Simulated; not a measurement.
# ZnCu2SnS4: what the settings do to the optical spectrum, part 2 of 2

Aim: to see which settings the spectrum of ZnCu2SnS4 depends on, and what each costs.

DFT, PBE, plane-wave PAW, default files, scalar-relativistic, independent-particle optical response without local fields.

So far, electronic dielectric constant ε∞, mean over x, y and z (by symmetry where fewer were run): step 2 (spectrum) 11.1.

### Step 5. Spin-orbit coupling

Does spin-orbit coupling matter here? It needs spinor wave functions, so it costs several times more.

This step: DFT, PBE, plane-wave PAW, default files, with spin-orbit coupling, independent-particle optical response without local fields.

Input file input.yaml:

```yaml
crystal:
  lattice:
    - [-2.7171, 2.7171, 5.4248]
    - [2.7171, -2.7171, 5.4248]
    - [2.7171, 2.7171, -5.4248]
  atoms:
    - { symbol: Sn, position: [0.5, 0.5, 0.0] }
    - { symbol: Zn, position: [0.25, 0.75, 0.5] }
    - { symbol: Cu, position: [0.75, 0.25, 0.5] }
    - { symbol: Cu, position: [0.0, 0.0, 0.0] }
    - { symbol: S, position: [0.62799, 0.62839, 0.5128] }
    - { symbol: S, position: [0.88481, 0.37201, 0.0004] }
    - { symbol: S, position: [0.11559, 0.11519, 0.4872] }
    - { symbol: S, position: [0.37161, 0.88441, 0.9996] }
kpoints:
  mp_grid: { grid: [6, 6, 6] }
scf:
  occupations: { method: gaussian, width: 0.02 }
hamiltonian:
  xc: pbe
  pseudopotentials: { kind: paw_fr }
magnetization:
  noncollinear: true
  spin_orbit: true
output:
  optics:
    e_range: [0, 14]
    de: 0.05
    sigma: 0.15
    nscf_kmesh: { grid: [6, 6, 6] }
    bands: { spectra_wanted_up_to: 14 }
```

The run is started by

```bash
$ dft run input.yaml --threads 4 --pin off --max-ram 8192MiB --backend cpu --events-out ev --progress --plain --runs-dir out
```

Numbers of over 12 decimals in the logs are rounded to 6 here.

What it wrote:

```text
Engine: dft, aarch64-unknown-linux-gnu
Pseudopotentials: kind: paw_fr
Pseudopotential: Sn, paw_fr, valence charge 14, recommended cutoff 420 eV (normal), Sn.paw#standard-fr
Pseudopotential: Zn, paw_fr, valence charge 12, recommended cutoff 420 eV (normal), Zn.paw#standard-fr
Pseudopotential: Cu, paw_fr, valence charge 19, recommended cutoff 420 eV (normal), Cu.paw#standard-fr
Pseudopotential: S, paw_fr, valence charge 6, recommended cutoff 420 eV (normal), S.paw#standard-fr
Functional definition: PBE
  parameter kappa = 0.804
  parameter beta = 0.066725
  exchange = pbe_x(kappa = kappa, mu = beta*pi^2/3)
  correlation = pbe_c(beta = beta)
non-collinear run that drives no moment, with spin-orbit: no starting moment large enough to seed its density (crystal.atoms[].spin), no starting occupations that ask for one, no magnetisation constraint and no magnetic field, so the semilocal B_xc is pinned to zero
Crystal: 8 atoms, lattice volume = 160.197 Å³
Basis set: ecut = 420 eV, 3083 PW (Γ)
Bands: 106, of which v1, the nominal top of the filled ones, is band 88 counted from 1 (87 counted from 0)
Symmetry: 4 space group operations + 4 with time reversal
Magnetic group: BNS 82.40 (UNI 700), of the structure as read, at distance tolerance 5.4e-5 Å
k-points: 36 of 216 (time reversal used)
Projection manifold: j_resolved (fully-relativistic pseudo-atomic orbitals)
Non-local potential: Sn, projectors of the file, l = 0: 2, l = 1: 4, l = 2: 4, l = 3: 4
Non-local potential: Zn, projectors of the file, l = 0: 2, l = 1: 4, l = 2: 6, l = 3: 2
Non-local potential: Cu, projectors of the file, l = 0: 3, l = 1: 4, l = 2: 6, l = 3: 2
Non-local potential: S, projectors of the file, l = 0: 2, l = 1: 4, l = 2: 4
PAW form: soft (Blöchl's): semilocal exchange-correlation on the pseudo side does not see the compensation charge
PAW one-centre angular grid: Sn, 590 points (default); XC on 64 Gauss nodes
PAW one-centre angular grid: Zn, 590 points (default); XC on 64 Gauss nodes
PAW one-centre angular grid: Cu, 590 points (default); XC on 64 Gauss nodes
PAW one-centre angular grid: S, 110 points (default); XC on 64 Gauss nodes
Initial density: superposition of atomic densities (chi_scale 0.1, normalization cell, long waves kept (reshape's long-wave potential 0.01 eV rms))
Initial wavefunctions: pseudopotential atomic-orbital guess
Functional: x = pbe(κ = 0.804, μ = 0.219515), c = pbe(β = 0.066725)
SCF iter   1: F=—  HF=-26208.821487 eV  |F-HF|=—  |Δ(HF+E_count)|=         —  Δρ=3.71e-2  dr2=1.90e0  dr2_m=0.00e0 (ungated)  ethr=3.10e-3  |M|=0.00e0 ∫|m|=0.00e0 μB  |m|>n=0.0e0 m-floor=0.0e0 τ_xc=0.0e0  β_m=0.30  ⟨swp⟩=7.4  Hψ=18236  notcnv=0  defer=183
preconditioner: auto → Resta (q_TF=auto, 2.469 Å⁻¹)  ε∞=5.7  [insulator: Δε(μ)=0.379 eV  Ē_g=11.463 eV  σ=0.020 eV  W_gap=1.00  n_scr=36 (ndim 8)  ℏωp=24.9 eV  f_vac=0.000  D(μ)=0.00/eV (n_scr^D=0)  ε∞_Penn≈5.7]
[...]
SCF iter   2: F=—  HF=-26208.584276 eV  |F-HF|=—  |Δ(HF+E_count)|=   2.37e-1  Δρ=2.45e-2  dr2=9.15e-1  dr2_m=0.00e0 (ungated)  ethr=2.16e-3  |M|=0.00e0 ∫|m|=0.00e0 μB  |m|>n=0.0e0 m-floor=0.0e0 τ_xc=0.0e0  β_m=0.57  ⟨swp⟩=2.0  Hψ=4618  notcnv=0  defer=420
SCF iter   3: F=—  HF=-26208.504286 eV  |F-HF|=—  |Δ(HF+E_count)|=   8.00e-2  Δρ=2.20e-2  dr2=4.82e-1  dr2_m=0.00e0 (ungated)  ethr=1.04e-3  |M|=0.00e0 ∫|m|=0.00e0 μB  |m|>n=0.0e0 m-floor=0.0e0 τ_xc=0.0e0  β_m=0.48  ⟨swp⟩=2.9  Hψ=5698  notcnv=0  defer=420
SCF iter   4: F=—  HF=-26208.428808 eV  |F-HF|=—  |Δ(HF+E_count)|=   7.55e-2  Δρ=6.63e-3  dr2=5.54e-2  dr2_m=0.00e0 (ungated)  ethr=5.47e-4  |M|=0.00e0 ∫|m|=0.00e0 μB  |m|>n=0.0e0 m-floor=0.0e0 τ_xc=0.0e0  β_m=0.44  ⟨swp⟩=2.1  Hψ=6508  notcnv=0  defer=412
SCF iter   5: F=—  HF=-26208.421999 eV  |F-HF|=—  |Δ(HF+E_count)|=   6.81e-3  Δρ=2.51e-3  dr2=8.82e-3  dr2_m=0.00e0 (ungated)  ethr=6.30e-5  |M|=0.00e0 ∫|m|=0.00e0 μB  |m|>n=0.0e0 m-floor=0.0e0 τ_xc=0.0e0  β_m=0.54  ⟨swp⟩=2.0  Hψ=5512  notcnv=0  defer=412
SCF iter   6: F=—  HF=-26208.426155 eV  |F-HF|=—  |Δ(HF+E_count)|=   4.16e-3  Δρ=1.15e-3  dr2=2.30e-3  dr2_m=0.00e0 (ungated)  ethr=1.00e-5  |M|=0.00e0 ∫|m|=0.00e0 μB  |m|>n=0.0e0 m-floor=0.0e0 τ_xc=0.0e0  β_m=0.71  ⟨swp⟩=2.0  Hψ=5556  notcnv=0  defer=412
SCF iter   7: F=—  HF=-26208.428300 eV  |F-HF|=—  |Δ(HF+E_count)|=   2.15e-3  Δρ=1.64e-3  dr2=2.94e-3  dr2_m=0.00e0 (ungated)  ethr=2.61e-6  |M|=0.00e0 ∫|m|=0.00e0 μB  |m|>n=0.0e0 m-floor=0.0e0 τ_xc=0.0e0  β_m=0.51  ⟨swp⟩=2.0  Hψ=6664  notcnv=0  defer=412
SCF iter   8: F=—  HF=-26208.427841 eV  |F-HF|=—  |Δ(HF+E_count)|=   4.59e-4  Δρ=3.64e-4  dr2=1.90e-4  dr2_m=0.00e0 (ungated)  ethr=2.61e-6  |M|=0.00e0 ∫|m|=0.00e0 μB  |m|>n=0.0e0 m-floor=0.0e0 τ_xc=0.0e0  β_m=0.69  ⟨swp⟩=2.0  Hψ=4650  notcnv=0  defer=412
SCF iter   9: F=—  HF=-26208.427964 eV  |F-HF|=—  |Δ(HF+E_count)|=   1.22e-4  Δρ=2.18e-4  dr2=5.02e-5  dr2_m=0.00e0 (ungated)  ethr=2.16e-7  |M|=0.00e0 ∫|m|=0.00e0 μB  |m|>n=0.0e0 m-floor=0.0e0 τ_xc=0.0e0  β_m=0.85  ⟨swp⟩=2.0  Hψ=5530  notcnv=0  defer=412
[...]
SCF iter  14: F=—  HF=-26208.428018 eV  |F-HF|=—  |Δ(HF+E_count)|=   3.11e-9  Δρ=1.07e-6  dr2=1.30e-9  dr2_m=0.00e0 (ungated)  ethr=1.06e-11  |M|=0.00e0 ∫|m|=0.00e0 μB  |m|>n=0.0e0 m-floor=0.0e0 τ_xc=0.0e0  β_m=0.94  ⟨swp⟩=2.0  Hψ=5430  notcnv=0  defer=412
SCF iter  15: F=—  HF=-26208.428018 eV  |F-HF|=—  |Δ(HF+E_count)|=  7.28e-11  Δρ=2.35e-7  dr2=6.23e-11  dr2_m=0.00e0 (ungated)  ethr=1.48e-12  |M|=0.00e0 ∫|m|=0.00e0 μB  |m|>n=0.0e0 m-floor=0.0e0 τ_xc=0.0e0  β_m=0.97  ⟨swp⟩=2.0  Hψ=4837  notcnv=0  defer=412
SCF iter  16: F=—  HF=-26208.428018 eV  |F-HF|=—  |Δ(HF+E_count)|=  7.28e-12  Δρ=2.00e-7  dr2=4.31e-11  dr2_m=0.00e0 (ungated)  ethr=1.00e-12  |M|=0.00e0 ∫|m|=0.00e0 μB  |m|>n=0.0e0 m-floor=0.0e0 τ_xc=0.0e0  β_m=0.80  ⟨swp⟩=1.0  Hψ=3400  notcnv=0  defer=412
SCF iter  17: F=—  HF=-26208.428018 eV  |F-HF|=—  |Δ(HF+E_count)|=    0.00e0  Δρ=1.40e-7  dr2=2.05e-11  dr2_m=0.00e0 (ungated)  ethr=1.00e-12  |M|=0.00e0 ∫|m|=0.00e0 μB  |m|>n=0.0e0 m-floor=0.0e0 τ_xc=0.0e0  β_m=0.61  ⟨swp⟩=1.2  Hψ=3410  notcnv=0  defer=412
SCF iter  18: F=-26208.428018 eV  HF=-26208.428018 eV  |F-HF|=0.00e0  |Δ(HF+E_count)|=    0.00e0  Δρ=4.72e-8  dr2=2.44e-12  dr2_m=0.00e0 (ungated)  ethr=1.00e-12  |M|=0.00e0 ∫|m|=0.00e0 μB  |m|>n=0.0e0 m-floor=0.0e0 τ_xc=0.0e0  ⟨swp⟩=9.8  Hψ=13021  notcnv=0
SCF 1 converged in 18 iterations: F = -26208.428018 eV  dr2 = 2.44e-12
[...]
NSCF: frozen V_eff on 36 k-points
```

Elapsed: 14 min, on 4 threads of Arm Neoverse V2, shared host; peak memory 5 GiB.

The run was cut off at the time limit after its SCF cycle had converged; no result of it is taken.

### Step 6. Runs side by side

Missteps, static runs and runs along another axis are left out of this table.

Times are for 4 threads of Arm Neoverse V2, shared host. Results by setting:

```
no.                run  least direct gap on the mesh (eV)  electronic dielectric constant ε∞, mean over x, y and z (by symmetry where fewer were run)  absorption onset, first axis (α over 10⁴ cm⁻¹, or the direct gap if that lies higher) (eV)  main peak of Im epsilon, first axis (eV)     time  memory (GiB)
  1           spectrum                             0.2916                                                                                       11.06                                                                                      0.4745                                     6.635    3 min           2.4
  2     functional LDA                             0.1822                                                                                       12.57                                                                                      0.3831                                     6.507  6.1 min           2.5
  3  functional r2SCAN                             0.6042                                                                                       8.769                                                                                      0.7601                                     7.119  4.8 min           2.8
```

### Step 7. Results

| Item | Value |
| --- | --- |
| electronic dielectric constant ε∞, mean over x, y and z (by symmetry where fewer were run) (independent particles) | 11.1 |
| absorption onset, first axis (α over 10⁴ cm⁻¹, or the direct gap if that lies higher) | 0.474 eV |
| main peak of Im epsilon, first axis | 6.64 eV |
| photocurrent from vertical transitions in a film 500 nm thick on a perfect mirror (two passes), AM1.5G, no front reflection, all carriers collected | 65.4 mA/cm² |

In words: ε∞ moves most in “functional r2SCAN” (-21 %) and “functional LDA” (+14 %). The absorption coefficient passes 10⁴ cm⁻¹ at 0.47 eV, in the infrared, so it absorbs across the visible. Across the runs of step 6 the least direct gap on the mesh runs from 0.182 eV (functional LDA) to 0.604 eV (functional r2SCAN), while the wall time spans a factor of 2.0. Excitons and phonon-assisted transitions are missing, and so are local fields; PBE gaps are as a rule too small, which pulls the onset down and ε∞ up. In the base run ε includes the program's bounded estimate of what the bands above those summed add. Spin-orbit coupling is left out of the base run although heavy atoms are present. Besides steps told in other documents, this task had 1 step that ran out of time; those not told in a step above aren't shown.

[Logs are printed without paths, hosts, clocks, repeated set-up lines and the standing remarks that a program may print on its own settings, such as how far it seeks lower states.]

[Hosts, paths, dates, database ids (printed as entryN), source tags and the programs' standing remarks are cut or masked in the printed files.]
